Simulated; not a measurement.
## SrLaNiO4: which magnetic order is lowest

Wanted: the moments of SrLaNiO4 and the energy of each order that was tried.

Main program and level: unnamed code; LDA with U = 6 eV on Ni d; plane-wave spin-polarised DFT, collinear, default PAW files, self-consistent single point.

This is a report of a sequence of runs, with most program output left out.

### 1. Set-up

The structure is tetragonal, space group I4mm (No. 107). Conventional cell: a = 3.864 Å, b = 3.864 Å, c = 12.473 Å, α = 90.00°, β = 90.00°, γ = 90.00°. Nearest to Sr lie 9 O at 2.46 to 2.76 Å. Nearest to La lie 9 O at 2.36 to 2.75 Å. Ni has 6 O at 1.94 to 2.10 Å nearest. Nearest to O lie 1 Ni at 2.08 Å and 1 Sr at 2.46 Å and 4 La at 2.75 Å. Nearest to O lie 1 Ni at 2.10 Å and 1 La at 2.36 Å and 4 Sr at 2.76 Å. Nearest to O lie 2 Ni at 1.94 Å and 2 La at 2.55 Å and 2 Sr at 2.65 Å. Farther neighbours and most contacts between anions are not listed.

### 2. Order 1, typed as ferro +

A self-consistent run from these starting moments shows which magnetic state they lead to.

All moments start parallel, the simplest order.

Input file input.yaml:

```yaml
crystal:
  lattice:
    - [-1.932012, 1.932012, 6.236601]
    - [1.932012, -1.932012, 6.236601]
    - [1.932012, 1.932012, -6.236601]
  atoms:
    - { symbol: Sr, position: [0.360131, 0.360131, 0.0] }
    - { symbol: La, position: [0.639448, 0.639448, 0.0] }
    - { symbol: Ni, position: [0.996774, 0.996774, 0.0], spin: 2.0 }
    - { symbol: O, position: [0.163223, 0.163223, 0.0] }
    - { symbol: O, position: [0.828714, 0.828714, 0.0] }
    - { symbol: O, position: [0.505856, 0.005856, 0.5] }
    - { symbol: O, position: [0.005856, 0.505856, 0.5] }
magnetization:
  spin_polarized: true
kpoints:
  mp_grid: { grid: [10, 10, 10] }
hamiltonian:
  xc: lda
  hubbard:
    sites: [{ species: Ni, l: d, u_eff: 6.0 }]
    projectors: ortho-atomic
scf:
  occupations: { method: fermi_dirac, width: 0.05 }
checkpoint:
  write: ground.run
  compress: false
  write_wavefunctions: false
  write_every: 100000
```

Launch:

```sh
> dft run input.yaml --threads 4 --pin off --max-ram 8192MiB --backend cpu --events-out ev --progress --plain --runs-dir out
```

Elapsed: 42 s, on 4 threads of Intel Xeon Platinum 8488C (Sapphire Rapids), shared host; peak memory 1.3 GiB; 2.3 min of CPU time.

Site moment by atom:

| atom | site moment (μB) |
| --- | --- |
| Sr1 | 0.00 |
| La2 | 0.00 |
| Ni3 | 1.21 |
| O4 | -0.06 |
| O5 | -0.04 |
| O6 | -0.07 |
| O7 | -0.07 |

The run ends ferromagnetic, with moments up to 1.21 μB.

### 3. Start 2: antiferro q=(0,0,1/2) +−

Wavevectors q are in fractions of the reciprocal vectors of the first cell as typed.

Now an order with opposed moments, at the same cutoff and smearing.

To compare like with like, the orbital state of the lowest run so far is carried over.

The cell is doubled to 14 atoms to hold this order.

Input file input.yaml:

```yaml
crystal:
  lattice:
    - [-1.932012, 1.932012, 6.236601]
    - [1.932012, -1.932012, 6.236601]
    - [3.864024, 3.864024, -12.473202]
  atoms:
    - { symbol: Sr, position: [0.360131, 0.360131, 0.0] }
    - { symbol: Sr, position: [0.360131, 0.360131, 0.5] }
    - { symbol: La, position: [0.639448, 0.639448, 0.0] }
    - { symbol: La, position: [0.639448, 0.639448, 0.5] }
    - { symbol: Ni, position: [0.996774, 0.996774, 0.0], spin: 2.0 }
    - { symbol: Ni, position: [0.996774, 0.996774, 0.5], spin: -2.0 }
    - { symbol: O, position: [0.163223, 0.163223, 0.0] }
    - { symbol: O, position: [0.163223, 0.163223, 0.5] }
    - { symbol: O, position: [0.828714, 0.828714, 0.0] }
    - { symbol: O, position: [0.828714, 0.828714, 0.5] }
    - { symbol: O, position: [0.505856, 0.005856, 0.25] }
    - { symbol: O, position: [0.505856, 0.005856, 0.75] }
    - { symbol: O, position: [0.005856, 0.505856, 0.25] }
    - { symbol: O, position: [0.005856, 0.505856, 0.75] }
magnetization:
  spin_polarized: true
kpoints:
  mp_grid: { grid: [10, 10, 5] }
hamiltonian:
  xc: lda
  hubbard:
    occupation_matrices:
      a2_more:
        matrix:
          - [0.9103, 0.0, 0.0, 0.0, 0.0]
          - [0.0, 0.996, 0.0, 0.0, 0.0]
          - [0.0, 0.0, 0.996, 0.0, 0.0]
          - [0.0, 0.0, 0.0, 0.8733, 0.0]
          - [0.0, 0.0, 0.0, 0.0, 0.9958]
      a2_less:
        matrix:
          - [0.2883, 0.0, 0.0, 0.0, 0.0]
          - [0.0, 0.9944, 0.0, 0.0, 0.0]
          - [0.0, 0.0, 0.9944, 0.0, 0.0]
          - [0.0, 0.0, 0.0, 0.2779, 0.0]
          - [0.0, 0.0, 0.0, 0.0, 0.9952]
    sites:
      - { site: 4, l: d, u_eff: 6.0, starting_ns: [{ spin: up, occupation_matrix: a2_more }, { spin: down, occupation_matrix: a2_less }] }
      - { site: 5, l: d, u_eff: 6.0, starting_ns: [{ spin: up, occupation_matrix: a2_less }, { spin: down, occupation_matrix: a2_more }] }
    projectors: ortho-atomic
scf:
  occupations: { method: fermi_dirac, width: 0.05 }
  lower_state_search: "off"
checkpoint:
  write: ground.run
  compress: false
  write_wavefunctions: false
  write_every: 100000
```

The job ended after 58 s (4 threads; peak memory 2.3 GiB).

Site moment by atom:

| atom | site moment (μB) |
| --- | --- |
| Sr1 | 0.00 |
| Sr2 | 0.00 |
| La3 | 0.00 |
| La4 | 0.00 |
| Ni5 | 1.05 |
| Ni6 | -1.05 |
| O7 | -0.03 |
| O8 | 0.03 |
| O9 | -0.05 |
| O10 | 0.05 |
| O11 | 0.00 |
| O12 | 0.00 |
| O13 | 0.00 |
| O14 | 0.00 |

The run ends antiferromagnetic, with moments up to 1.05 μB, 42.2 meV an atom above the first run in free energy.

### 4. Run 3 (antiferro q=(0,1/2,0) +−)

To compare like with like, the orbital state of the lowest run so far is carried over.

The cell is doubled to 14 atoms to hold this order.

This run holds the same structure in another cell (b 6.809 → 13.618 Å, c 13.618 → 6.809 Å).

input.yaml, the sections that differ from step 3:

```yaml
crystal:
  lattice:
    - [-1.932012, 1.932012, 6.236601]
    - [3.864024, -3.864024, 12.473202]
    - [1.932012, 1.932012, -6.236601]
  atoms:
    - { symbol: Sr, position: [0.360131, 0.1800655, 0.0] }
    - { symbol: Sr, position: [0.360131, 0.6800655, 0.0] }
    - { symbol: La, position: [0.639448, 0.319724, 0.0] }
    - { symbol: La, position: [0.639448, 0.819724, 0.0] }
    - { symbol: Ni, position: [0.996774, 0.498387, 0.0], spin: 2.0 }
    - { symbol: Ni, position: [0.996774, 0.998387, 0.0], spin: -2.0 }
    - { symbol: O, position: [0.163223, 0.0816115, 0.0] }
    - { symbol: O, position: [0.163223, 0.5816115, 0.0] }
    - { symbol: O, position: [0.828714, 0.414357, 0.0] }
    - { symbol: O, position: [0.828714, 0.914357, 0.0] }
    - { symbol: O, position: [0.505856, 0.002928, 0.5] }
    - { symbol: O, position: [0.505856, 0.502928, 0.5] }
    - { symbol: O, position: [0.005856, 0.252928, 0.5] }
    - { symbol: O, position: [0.005856, 0.752928, 0.5] }
kpoints:
  mp_grid: { grid: [10, 5, 10] }
# magnetization, hamiltonian, scf, checkpoint: as in step 3
```

Run time: 92 s. Hardware: 4 threads; peak memory 3.1 GiB.

Site moment by atom:

| atom | site moment (μB) |
| --- | --- |
| Sr1 | 0.00 |
| Sr2 | 0.00 |
| La3 | 0.00 |
| La4 | 0.00 |
| Ni5 | 1.13 |
| Ni6 | -1.13 |
| O7 | 0.04 |
| O8 | -0.04 |
| O9 | -0.05 |
| O10 | 0.05 |
| O11 | 0.07 |
| O12 | -0.07 |
| O13 | -0.01 |
| O14 | 0.01 |

The run ends antiferromagnetic, with moments up to 1.13 μB, 19.7 meV an atom above the first run in free energy.

### 5. The states side by side

Lowest of the starts tried; no proof of the ground state. Ranking, by row:

| typed order | final state | order kept | energy over the lowest (meV an atom) | energy (meV a magnetic atom) | largest moment (μB) | net moment (μB a cell) | atoms |
| --- | --- | --- | --- | --- | --- | --- | --- |
| ferro + | ferromagnetic | yes | 0 | 0 | 1.213 | 1 | 7 |
| antiferro q=(0,1/2,0) +- | antiferromagnetic | yes | 19.65 | 137.6 | 1.129 | 0 | 14 |
| antiferro q=(0,0,1/2) +- | antiferromagnetic | yes | 42.16 | 295.1 | 1.048 | 0 | 14 |

### 6. Check by the couplings

Couplings from a run on the lowest state (constrained moments), the nearest shells, then any above a tenth of the largest J:

| pair | distance (Å) | mean J (meV) | range within the shell (meV) |
| --- | --- | --- | --- |
| Ni–Ni | 3.86 | 32.6 | 0 |
| Ni–Ni | 5.46 | -4.14 | 0 |
| Ni–Ni | 6.81 | 0.155 | 0 |
| Ni–Ni | 7.73 | -1.22 | 0 |
| Ni–Ni | 8.64 | 0.360 | 0 |
| Ni–Ni | 8.73 | 0.0155 | 0 |
| Ni–Ni | 10.30 | -0.00334 | 0 |
| Ni–Ni | 10.93 | -0.0311 | 0 |

With E = −Σ J e·e over ordered pairs, summed pair by pair out to 11.59 Å, the orders cost (meV a magnetic atom):

| typed order | self-consistent | from the couplings |
| --- | --- | --- |
| ferro + | 0.0 | 0.0 |
| antiferro q=(0,1/2,0) +- | 137.6 | 95.7 |
| antiferro q=(0,0,1/2) +- | 295.1 | 256.1 |

### 7. Outcome

| Item | Value |
| --- | --- |
| lowest state found | ferromagnetic (typed ferro +) |
| largest site moment in that state | 1.21 μB |
| net moment a cell in that state | 1 μB |
| next state | antiferromagnetic, 138 meV a magnetic atom higher |

In words: Of the runs that finished, the ferromagnetic state from the start «ferro +» lies lowest, with moments up to 1.21 μB, 138 meV a magnetic atom below the next, an antiferromagnetic state. The couplings rank the orders as the self-consistent runs do; the largest miss is 41.9 meV, on an order at 138 meV.

To bear in mind: Only free energies at a smearing of 0.05 eV are compared; with states at the Fermi level the differences shift at zero width. Only 3 distinct end states were reached, which is no proof of the ground state: further patterns and wavevectors are not in the ranking. The cell is a computed entry of a database, at its computed volume; whether it is the phase that this substance takes at low temperature was not checked, so the results belong to this structure alone. This state has no gap, for one spin at least. Whether the real crystal is a metal was not checked: correlation or a distortion that this level or cell lacks can open a gap in such compounds, and a U can create order in a metal.

[Logs and program files are shortened in this print: banners, set-up blocks, solver, clock and traceback lines can be left out without a mark of their own.]

[Logs are printed without paths, hosts, clocks, repeated set-up lines and the standing remarks that a program may print on its own settings, such as how far it seeks lower states.]

[Hosts, paths, dates, database ids (printed as entryN), source tags and the programs' standing remarks are cut or masked in the printed files.]

[Where a cell is said to come from a database of computed structures, the database is the Materials Project.]
